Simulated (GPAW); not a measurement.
# Si K-edge XANES of CaSi2 (P-3m1)

What does one-electron theory with a core hole give for the Si K edge of CaSi2 (P-3m1)?

Main program and level: GPAW 26.7.0; X-ray absorption from dipole matrix elements to empty bands, plane-wave PAW LDA.

This is a report of a sequence of runs, with most program output left out.

## (1) The structure

The structure is trigonal, space group P-3m1 (No. 164). Conventional cell: a = 3.850 Å, b = 3.850 Å, c = 5.200 Å, α = 90.00°, β = 90.00°, γ = 120.00°. Nearest to Ca lie 6 Si at 3.04 Å. Nearest to Si lie 3 Si at 2.45 Å and 3 Ca at 3.04 Å. Farther neighbours are not listed.

## (2) Ground state of the crystal

The ground state comes first: it tells whether the system has a gap, which decides how the excited electron is treated.

Input file scf.py:

```python
import numpy as np
from ase import Atoms
from ase.parallel import parprint, paropen
from gpaw import GPAW, PW, FermiDirac, Mixer, MixerDif, setup_paths
from gpaw.test import gen
setup_paths.insert(0, '.')
gen('Si', name='nch1s', xcname='LDA', corehole=(1, 0, 0), write_xml=True)
from gpaw.mpi import world
world.barrier()

atoms = Atoms('CaSi2',
    cell=[[3.85, 0, 0],
     [-1.925, 3.3341978, 0],
     [0, 0, 5.2]],
    scaled_positions=[[0, 0, 0],
     [0.66666667, 0.33333333, 0.6],
     [0.33333333, 0.66666667, 0.4]],
    pbc=True)
atoms.calc = calc = GPAW(legacy_gpaw=True, mode=PW(430, force_complex_dtype=True), xc='LDA', setups={1: 'nch1s'},
    kpts={'size': (7, 7, 5), 'gamma': True}, occupations=FermiDirac(0.05),
    charge=0, mixer=Mixer(0.1, 5, 50), maxiter=150,
    convergence={'density': 0.0001, 'eigenstates': 1e-6}, txt='scf.txt')
energy = atoms.get_potential_energy() + calc.get_reference_energy()
ef = calc.get_fermi_level()
out = dict(energy=energy, fermi=ef, forces=atoms.get_forces().tolist())
parprint(f'all-electron energy {energy:.4f} eV, Fermi level {ef:.4f} eV')
ev = np.array([[calc.get_eigenvalues(k, s) for k in range(len(calc.get_ibz_k_points()))] for s in range(calc.get_number_of_spins())])
out['homo'], out['lumo'], out['counts'] = ev[ev < ef].max(), ev[ev > ef].min(), sorted(set((ev < ef).sum((0, 2)).tolist()))
out['filled'] = (ev[:, 0] < ef).sum(1).tolist()
import json
with paropen('out.json', 'w') as f:
    json.dump(out, f)
```

Run with:

```console
> OMP_NUM_THREADS=1 mpirun -n 4 gpaw python scf.py
```

The job ended after 5 s (4 MPI ranks of Intel Xeon 6975P-C (Granite Rapids), shared host; peak memory 0.18 GiB).

The mesh shows no gap, so the system is treated as a metal and the core electron is put at the Fermi level (neutral cell).

## (3) Spectrum without a core hole, Si atom 2

Without a hole the spectrum is the empty density of states of the right symmetry on the absorber, weighted by matrix elements. It needs only the small cell and serves as the baseline. The data set with a hole of occupation 0 only carries the core orbital.

The absorber has 3 Si at 2.45 Å and 3 Ca at 3.04 Å (distorted octahedral, site symmetry 3m).

Input file xas.py:

```python
import numpy as np
from ase import Atoms
from ase.parallel import parprint, paropen
from gpaw import GPAW, PW, FermiDirac, Mixer, MixerDif, setup_paths
from gpaw.test import gen
setup_paths.insert(0, '.')
gen('Si', name='nch1s', xcname='LDA', corehole=(1, 0, 0), write_xml=True)
from gpaw.mpi import world
world.barrier()

atoms = Atoms('CaSi2',
    cell=[[3.85, 0, 0],
     [-1.925, 3.3341978, 0],
     [0, 0, 5.2]],
    scaled_positions=[[0, 0, 0],
     [0.66666667, 0.33333333, 0.6],
     [0.33333333, 0.66666667, 0.4]],
    pbc=True)
atoms.calc = calc = GPAW(legacy_gpaw=True, mode=PW(430, force_complex_dtype=True), xc='LDA', setups={1: 'nch1s'},
    kpts={'size': (10, 10, 7), 'gamma': True}, occupations=FermiDirac(0.1),
    charge=0, mixer=Mixer(0.1, 5, 50), maxiter=150,
    convergence={'density': 0.0001, 'eigenstates': 1e-6}, txt='scf.txt')
energy = atoms.get_potential_energy() + calc.get_reference_energy()
ef = calc.get_fermi_level()
out = dict(energy=energy, fermi=ef, forces=atoms.get_forces().tolist())
parprint(f'all-electron energy {energy:.4f} eV, Fermi level {ef:.4f} eV')
ev = np.array([[calc.get_eigenvalues(k, s) for k in range(len(calc.get_ibz_k_points()))] for s in range(calc.get_number_of_spins())])
out['homo'], out['lumo'], out['counts'] = ev[ev < ef].max(), ev[ev > ef].min(), sorted(set((ev < ef).sum((0, 2)).tolist()))
out['filled'] = (ev[:, 0] < ef).sum(1).tolist()

from ase.units import Ha
from gpaw.xas import dipole_matrix_elements
nb = int(calc.get_number_of_electrons() / 2) + 43
top, nb = nb, nb + 8 + nb // 12
nscf = calc.fixed_density(kpts={'size': (8, 8, 5), 'gamma': True}, nbands=nb,
    convergence={'bands': top, 'eigenstates': 5e-3}, maxiter=60, txt='nscf.txt')
cell = atoms.cell.array
ops = [cell.T @ U.T @ np.linalg.inv(cell.T) for U in nscf.wfs.kd.symmetry.op_scc]
E = np.arange(-25, 34, 0.1)
fwhm = np.interp(E, [4, 25], [0.9, 3.5])
Y, X, zero, highest = 0, 0, 1e9, 1e9
for spin in range(nscf.get_number_of_spins()):
    wfs = nscf.wfs
    mine = wfs.bd.get_slice()  # this rank's bands
    A = dipole_matrix_elements(wfs.setups[1])
    eps = np.zeros((wfs.kd.nibzkpts, nb))
    d = np.zeros((3, A.shape[1], wfs.kd.nibzkpts, nb), complex)
    for kpt in wfs.kpt_u:
        if kpt.s == spin and 1 in kpt.P_ani:
            eps[kpt.k, mine] = kpt.eps_n * Ha
            d[:, :, kpt.k, mine] = (kpt.weight * wfs.nspins / 2) ** 0.5 * np.inner(A, kpt.P_ani[1])
    world.sum(eps)
    world.sum(d)
    T = np.einsum('amkn,bmkn->abkn', d, d.conj()).real
    T = sum(np.einsum('ai,ijkn,bj->abkn', R, T, R) for R in ops) / len(ops)
    empty = eps > ef
    zero, highest = min(zero, eps[empty].min()), min(highest, eps[:, top - 1].min())
    lines = [(eps, T, empty)] if spin == 0 else lines + [(eps, T, empty)]
for eps, T, empty in lines:
    f = np.einsum('aakn->akn', T).reshape(3, -1)
    x = eps.ravel() - zero
    w = np.interp(x, E, fwhm) / 2.35482
    g = np.exp(-0.5 * ((E[:, None] - x) / w) ** 2) / (w * (2 * np.pi) ** 0.5)
    Y = Y + (f * empty.ravel()) @ g.T
    X = X + (f * ~empty.ravel()) @ g.T
out.update(E=E.round(2).tolist(), xas=Y.tolist(), xes=X.tolist(), zero=zero, valid=highest - zero, nk=len(eps), nb=nb)
for i in range(0, len(E), 10):
    parprint(f'{E[i]:7.2f}', *(f'{v:10.3e}' for v in Y[:, i]))
import json
with paropen('out.json', 'w') as f:
    json.dump(out, f)
```

Run with:

```console
> OMP_NUM_THREADS=1 mpirun -n 4 gpaw python xas.py
```

It took 17 s on 4 MPI ranks; peak memory 0.3 GiB.

The Si K spectrum, Si atom 2, no core hole (energy from the lowest empty level; intensity scaled to a mean of 1 over the first 20 eV; polarised curves are means over the symmetry-equivalent atoms):

| E (eV) | isotropic | ε ⊥ c | ε ∥ c |
| --- | --- | --- | --- |
| -2.0 | 0.00 | 0.00 | 0.00 |
| -1.5 | 0.00 | 0.00 | 0.00 |
| -1.0 | 0.00 | 0.00 | 0.00 |
| -0.5 | 0.03 | 0.02 | 0.07 |
| 0.0 | 0.17 | 0.12 | 0.26 |
| 0.5 | 0.45 | 0.45 | 0.45 |
| 1.0 | 0.91 | 0.97 | 0.79 |
| 1.5 | 1.32 | 1.34 | 1.27 |
| 2.0 | 1.37 | 1.36 | 1.37 |
| 2.5 | 1.03 | 1.08 | 0.94 |
| 3.0 | 0.81 | 0.89 | 0.65 |
| 3.5 | 0.83 | 0.92 | 0.65 |
| 4.0 | 1.01 | 1.08 | 0.88 |
| 4.5 | 1.03 | 1.07 | 0.97 |
| 5.0 | 1.04 | 1.01 | 1.10 |
| 5.5 | 1.19 | 1.07 | 1.42 |
| 6.0 | 1.18 | 1.00 | 1.54 |
| 6.5 | 1.10 | 0.94 | 1.41 |
| 7.0 | 1.13 | 1.04 | 1.29 |
| 7.5 | 1.17 | 1.14 | 1.25 |
| 8.0 | 1.14 | 1.11 | 1.19 |
| 8.5 | 1.10 | 1.09 | 1.13 |
| 9.0 | 1.10 | 1.13 | 1.06 |
| 9.5 | 1.08 | 1.15 | 0.95 |
| 10.0 | 1.08 | 1.19 | 0.87 |
| 10.5 | 1.16 | 1.29 | 0.90 |
| 11.0 | 1.23 | 1.35 | 0.99 |
| 11.5 | 1.21 | 1.30 | 1.05 |
| 12.0 | 1.11 | 1.15 | 1.03 |
| 12.5 | 1.00 | 1.01 | 0.98 |
| 13.0 | 0.94 | 0.94 | 0.94 |
| 13.5 | 0.94 | 0.95 | 0.92 |
| 14.0 | 0.96 | 0.98 | 0.92 |
| 14.5 | 0.96 | 0.97 | 0.93 |
| 15.0 | 0.94 | 0.94 | 0.94 |
| 15.5 | 0.91 | 0.90 | 0.93 |
| 16.0 | 0.88 | 0.87 | 0.90 |
| 16.5 | 0.85 | 0.85 | 0.85 |
| 17.0 | 0.84 | 0.85 | 0.81 |
| 17.5 | 0.84 | 0.86 | 0.79 |
| 18.0 | 0.85 | 0.89 | 0.79 |
| 18.5 | 0.87 | 0.91 | 0.79 |
| 19.0 | 0.88 | 0.93 | 0.79 |
| 19.5 | 0.89 | 0.95 | 0.78 |
| 20.0 | 0.90 | 0.96 | 0.78 |
| 20.5 | 0.91 | 0.97 | 0.79 |
| 21.0 | 0.92 | 0.98 | 0.81 |
| 21.5 | 0.93 | 0.97 | 0.84 |
| 22.0 | 0.93 | 0.96 | 0.88 |
| 22.5 | 0.92 | 0.93 | 0.92 |
| 23.0 | 0.90 | 0.88 | 0.95 |
| 23.5 | 0.87 | 0.83 | 0.96 |
| 24.0 | 0.83 | 0.77 | 0.95 |
| 24.5 | 0.79 | 0.71 | 0.93 |
| 25.0 | 0.75 | 0.67 | 0.90 |
| 25.5 | 0.72 | 0.65 | 0.87 |
| 26.0 | 0.71 | 0.65 | 0.84 |
| 26.5 | 0.71 | 0.66 | 0.82 |
| 27.0 | 0.73 | 0.69 | 0.81 |
| 27.5 | 0.75 | 0.73 | 0.80 |
| 28.0 | 0.78 | 0.77 | 0.79 |
| 28.5 | 0.80 | 0.81 | 0.79 |
| 29.0 | 0.82 | 0.84 | 0.80 |

Main maxima below 24 eV (height): 1.8 eV (1.41), 4.3 eV (1.06), 5.7 eV (1.21), 7.5 eV (1.17), 11.2 eV (1.24) and 14.3 eV (0.96). A K edge sees empty p states on the absorber.

The same matrix elements for filled bands give the Si K emission of Si atom 2 (ground-state approximation; energy from the lowest empty level, largest value 1):

| E (eV) | emission |
| --- | --- |
| -24.00 | 0.00 |
| -23.25 | 0.00 |
| -22.50 | 0.00 |
| -21.75 | 0.00 |
| -21.00 | 0.00 |
| -20.25 | 0.00 |
| -19.50 | 0.00 |
| -18.75 | 0.00 |
| -18.00 | 0.00 |
| -17.25 | 0.00 |
| -16.50 | 0.00 |
| -15.75 | 0.00 |
| -15.00 | 0.00 |
| -14.25 | 0.00 |
| -13.50 | 0.00 |
| -12.75 | 0.00 |
| -12.00 | 0.00 |
| -11.25 | 0.01 |
| -10.50 | 0.03 |
| -9.75 | 0.05 |
| -9.00 | 0.06 |
| -8.25 | 0.04 |
| -7.50 | 0.11 |
| -6.75 | 0.12 |
| -6.00 | 0.13 |
| -5.25 | 0.12 |
| -4.50 | 0.40 |
| -3.75 | 0.80 |
| -3.00 | 0.92 |
| -2.25 | 1.00 |
| -1.50 | 0.81 |
| -0.75 | 0.29 |
| 0.00 | 0.04 |
| 0.75 | 0.00 |
| 1.50 | 0.00 |
| 2.25 | 0.00 |
| 3.00 | 0.00 |

Emission maxima: -2.2 eV (1.00).

## (4) Reference energy of the supercell

The photon energy needs a difference of total energies, so the cell and mesh of the coming hole run are first run without a hole.

Edit scf.py of step 2 so:

```diff
@@ -10,12 +10,18 @@
 
-atoms = Atoms('CaSi2',
-    cell=[[3.85, 0, 0],
-     [-1.925, 3.3341978, 0],
-     [0, 0, 5.2]],
+atoms = Atoms('Ca3Si6',
+    cell=[[3.85, 0, 5.2],
+     [-1.925, 3.3341978, 5.2],
+     [-1.925, -3.3341978, 5.2]],
     scaled_positions=[[0, 0, 0],
-     [0.66666667, 0.33333333, 0.6],
-     [0.33333333, 0.66666667, 0.4]],
+     [0.33333333, 0.33333333, 0.33333333],
+     [0.66666667, 0.66666667, 0.66666667],
+     [0.53333333, 0.2, 0.86666667],
+     [0.86666667, 0.53333333, 0.2],
+     [0.2, 0.86666667, 0.53333333],
+     [0.13333333, 0.46666667, 0.8],
+     [0.46666667, 0.8, 0.13333333],
+     [0.8, 0.13333333, 0.46666667]],
     pbc=True)
-atoms.calc = calc = GPAW(legacy_gpaw=True, mode=PW(430, force_complex_dtype=True), xc='LDA', setups={1: 'nch1s'},
-    kpts={'size': (7, 7, 5), 'gamma': True}, occupations=FermiDirac(0.05),
+atoms.calc = calc = GPAW(legacy_gpaw=True, mode=PW(430, force_complex_dtype=True), xc='LDA', setups={3: 'nch1s'},
+    kpts={'size': (4, 4, 4), 'gamma': True}, occupations=FermiDirac(0.1),
     charge=0, mixer=Mixer(0.1, 5, 50), maxiter=150,
```

Run with:

```console
> OMP_NUM_THREADS=1 mpirun -n 4 gpaw python scf.py
```

Wall time 15 s (4 MPI ranks); peak memory 0.26 GiB; 61 s of CPU time.

Reference energy: -102597.484 eV with the cores included.

## (5) Spectrum with XCH, Si atom 2

The holes are 6.5 Å apart. In GPAW the data set carries the hole's charge, so charge=0 means a charged cell and charge=-1 a neutral one. The excited electron is kept in the cell, where it fills the lowest empty states and screens the hole. After the field has converged, empty bands are computed with the density fixed and the dipole matrix elements are summed.

Edit xas.py of step 3 so:

```diff
@@ -6,3 +6,3 @@
 setup_paths.insert(0, '.')
-gen('Si', name='nch1s', xcname='LDA', corehole=(1, 0, 0), write_xml=True)
+gen('Si', name='fch1s', xcname='LDA', corehole=(1, 0, 1), write_xml=True)
 from gpaw.mpi import world
@@ -10,13 +10,19 @@
 
-atoms = Atoms('CaSi2',
-    cell=[[3.85, 0, 0],
-     [-1.925, 3.3341978, 0],
-     [0, 0, 5.2]],
+atoms = Atoms('Ca3Si6',
+    cell=[[3.85, 0, 5.2],
+     [-1.925, 3.3341978, 5.2],
+     [-1.925, -3.3341978, 5.2]],
     scaled_positions=[[0, 0, 0],
-     [0.66666667, 0.33333333, 0.6],
-     [0.33333333, 0.66666667, 0.4]],
+     [0.33333333, 0.33333333, 0.33333333],
+     [0.66666667, 0.66666667, 0.66666667],
+     [0.53333333, 0.2, 0.86666667],
+     [0.86666667, 0.53333333, 0.2],
+     [0.2, 0.86666667, 0.53333333],
+     [0.13333333, 0.46666667, 0.8],
+     [0.46666667, 0.8, 0.13333333],
+     [0.8, 0.13333333, 0.46666667]],
     pbc=True)
-atoms.calc = calc = GPAW(legacy_gpaw=True, mode=PW(430, force_complex_dtype=True), xc='LDA', setups={1: 'nch1s'},
-    kpts={'size': (10, 10, 7), 'gamma': True}, occupations=FermiDirac(0.1),
-    charge=0, mixer=Mixer(0.1, 5, 50), maxiter=150,
+atoms.calc = calc = GPAW(legacy_gpaw=True, mode=PW(430, force_complex_dtype=True), xc='LDA', setups={3: 'fch1s'},
+    kpts={'size': (4, 4, 4), 'gamma': True}, occupations=FermiDirac(0.1),
+    charge=-1, mixer=Mixer(0.1, 5, 50), maxiter=150,
     convergence={'density': 0.0001, 'eigenstates': 1e-6}, txt='scf.txt')
@@ -32,5 +38,5 @@
 from gpaw.xas import dipole_matrix_elements
-nb = int(calc.get_number_of_electrons() / 2) + 43
+nb = int(calc.get_number_of_electrons() / 2) + 122
 top, nb = nb, nb + 8 + nb // 12
-nscf = calc.fixed_density(kpts={'size': (8, 8, 5), 'gamma': True}, nbands=nb,
+nscf = calc.fixed_density(kpts={'size': (5, 5, 5), 'gamma': True}, nbands=nb,
     convergence={'bands': top, 'eigenstates': 5e-3}, maxiter=60, txt='nscf.txt')
@@ -38,3 +44,3 @@
 ops = [cell.T @ U.T @ np.linalg.inv(cell.T) for U in nscf.wfs.kd.symmetry.op_scc]
-E = np.arange(-25, 34, 0.1)
+E = np.arange(-6, 34, 0.1)
 fwhm = np.interp(E, [4, 25], [0.9, 3.5])
@@ -44,3 +50,3 @@
     mine = wfs.bd.get_slice()  # this rank's bands
-    A = dipole_matrix_elements(wfs.setups[1])
+    A = dipole_matrix_elements(wfs.setups[3])
     eps = np.zeros((wfs.kd.nibzkpts, nb))
@@ -48,5 +54,5 @@
     for kpt in wfs.kpt_u:
-        if kpt.s == spin and 1 in kpt.P_ani:
+        if kpt.s == spin and 3 in kpt.P_ani:
             eps[kpt.k, mine] = kpt.eps_n * Ha
-            d[:, :, kpt.k, mine] = (kpt.weight * wfs.nspins / 2) ** 0.5 * np.inner(A, kpt.P_ani[1])
+            d[:, :, kpt.k, mine] = (kpt.weight * wfs.nspins / 2) ** 0.5 * np.inner(A, kpt.P_ani[3])
     world.sum(eps)
```

Run with:

```console
> OMP_NUM_THREADS=1 mpirun -n 4 gpaw python xas.py
```

Run time: 90 s. Hardware: 4 MPI ranks; peak memory 0.55 GiB; 6 min of CPU time.

The Si K spectrum, Si atom 2, excited-electron core hole (neutral cell) (energy from the lowest empty level; intensity scaled to a mean of 1 over the first 20 eV; polarised curves are means over the symmetry-equivalent atoms):

| E (eV) | isotropic | ε ⊥ c | ε ∥ c |
| --- | --- | --- | --- |
| -2.00 | 0.00 | 0.00 | 0.00 |
| -1.25 | 0.00 | 0.00 | 0.00 |
| -0.50 | 0.11 | 0.11 | 0.11 |
| 0.25 | 1.10 | 1.16 | 0.99 |
| 1.00 | 1.77 | 1.90 | 1.50 |
| 1.75 | 1.30 | 1.43 | 1.05 |
| 2.50 | 0.86 | 0.99 | 0.60 |
| 3.25 | 1.02 | 1.03 | 0.98 |
| 4.00 | 1.36 | 1.29 | 1.50 |
| 4.75 | 1.25 | 1.08 | 1.60 |
| 5.50 | 1.21 | 1.08 | 1.45 |
| 6.25 | 1.11 | 1.13 | 1.08 |
| 7.00 | 1.08 | 1.10 | 1.03 |
| 7.75 | 1.07 | 1.10 | 1.01 |
| 8.50 | 1.08 | 1.18 | 0.90 |
| 9.25 | 1.00 | 1.13 | 0.76 |
| 10.00 | 1.04 | 1.14 | 0.86 |
| 10.75 | 1.04 | 1.08 | 0.96 |
| 11.50 | 0.93 | 0.95 | 0.89 |
| 12.25 | 0.83 | 0.85 | 0.79 |
| 13.00 | 0.78 | 0.79 | 0.77 |
| 13.75 | 0.78 | 0.77 | 0.80 |
| 14.50 | 0.79 | 0.77 | 0.82 |
| 15.25 | 0.79 | 0.78 | 0.80 |
| 16.00 | 0.77 | 0.78 | 0.75 |
| 16.75 | 0.74 | 0.76 | 0.69 |
| 17.50 | 0.75 | 0.78 | 0.68 |
| 18.25 | 0.79 | 0.83 | 0.72 |
| 19.00 | 0.83 | 0.87 | 0.75 |
| 19.75 | 0.84 | 0.87 | 0.77 |
| 20.50 | 0.83 | 0.84 | 0.80 |
| 21.25 | 0.81 | 0.79 | 0.85 |
| 22.00 | 0.79 | 0.74 | 0.89 |
| 22.75 | 0.75 | 0.68 | 0.89 |
| 23.50 | 0.70 | 0.62 | 0.85 |
| 24.25 | 0.65 | 0.58 | 0.79 |
| 25.00 | 0.62 | 0.57 | 0.73 |
| 25.75 | 0.63 | 0.59 | 0.70 |
| 26.50 | 0.66 | 0.64 | 0.69 |
| 27.25 | 0.70 | 0.70 | 0.70 |
| 28.00 | 0.74 | 0.76 | 0.72 |

Main maxima below 24 eV (height): 1.0 eV (1.77), 3.9 eV (1.36), 8.2 eV (1.10), 10.4 eV (1.06) and 19.6 eV (0.84). 

The total-energy difference is 1843.49 eV. One term is added: -14.86 eV, since the hole is spin-paired here and a spin-polarised one costs that much less in the free atom (computed apart). The photon energy is then 1828.63 eV. The tabulated edge of the element is 1839 eV. The functional leaves an error in such absolute values: in the free atom LDA prices this hole 7.8 eV below PBE (computed apart), and PBE is itself good to a few eV.

## (6) Reference energy of the cell

The cell and mesh change for the next run, so it gets a reference energy of its own.

Edit scf.py of step 4 so:

```diff
@@ -10,18 +10,12 @@
 
-atoms = Atoms('Ca3Si6',
-    cell=[[3.85, 0, 5.2],
-     [-1.925, 3.3341978, 5.2],
-     [-1.925, -3.3341978, 5.2]],
+atoms = Atoms('CaSi2',
+    cell=[[3.85, 0, 0],
+     [-1.925, 3.3341978, 0],
+     [0, 0, 5.2]],
     scaled_positions=[[0, 0, 0],
-     [0.33333333, 0.33333333, 0.33333333],
-     [0.66666667, 0.66666667, 0.66666667],
-     [0.53333333, 0.2, 0.86666667],
-     [0.86666667, 0.53333333, 0.2],
-     [0.2, 0.86666667, 0.53333333],
-     [0.13333333, 0.46666667, 0.8],
-     [0.46666667, 0.8, 0.13333333],
-     [0.8, 0.13333333, 0.46666667]],
+     [0.66666667, 0.33333333, 0.6],
+     [0.33333333, 0.66666667, 0.4]],
     pbc=True)
-atoms.calc = calc = GPAW(legacy_gpaw=True, mode=PW(430, force_complex_dtype=True), xc='LDA', setups={3: 'nch1s'},
-    kpts={'size': (4, 4, 4), 'gamma': True}, occupations=FermiDirac(0.1),
+atoms.calc = calc = GPAW(legacy_gpaw=True, mode=PW(430, force_complex_dtype=True), xc='LDA', setups={1: 'nch1s'},
+    kpts={'size': (7, 7, 4), 'gamma': True}, occupations=FermiDirac(0.1),
     charge=0, mixer=Mixer(0.1, 5, 50), maxiter=150,
```

Run with:

```console
> OMP_NUM_THREADS=1 mpirun -n 4 gpaw python scf.py
```

The job ended after 4.5 s (4 MPI ranks; peak memory 0.18 GiB; 17 s of CPU time).

(Part 1 of 2 ends here.)

[Logs are printed without paths, hosts, clocks, repeated set-up lines and the standing remarks that a program may print on its own settings, such as how far it seeks lower states.]

[Hosts, paths, dates, database ids (printed as entryN), source tags and the programs' standing remarks are cut or masked in the printed files.]

[Lists of maxima count a maximum above −3 eV only where it reaches 4 % of the highest in the window and stands out from its surroundings by 2 % of it (1.5 % where it reaches 55 %); shoulders and weaker maxima are passed over, and of the rest the first, up to two pre-edge ones and the few strongest are named.]
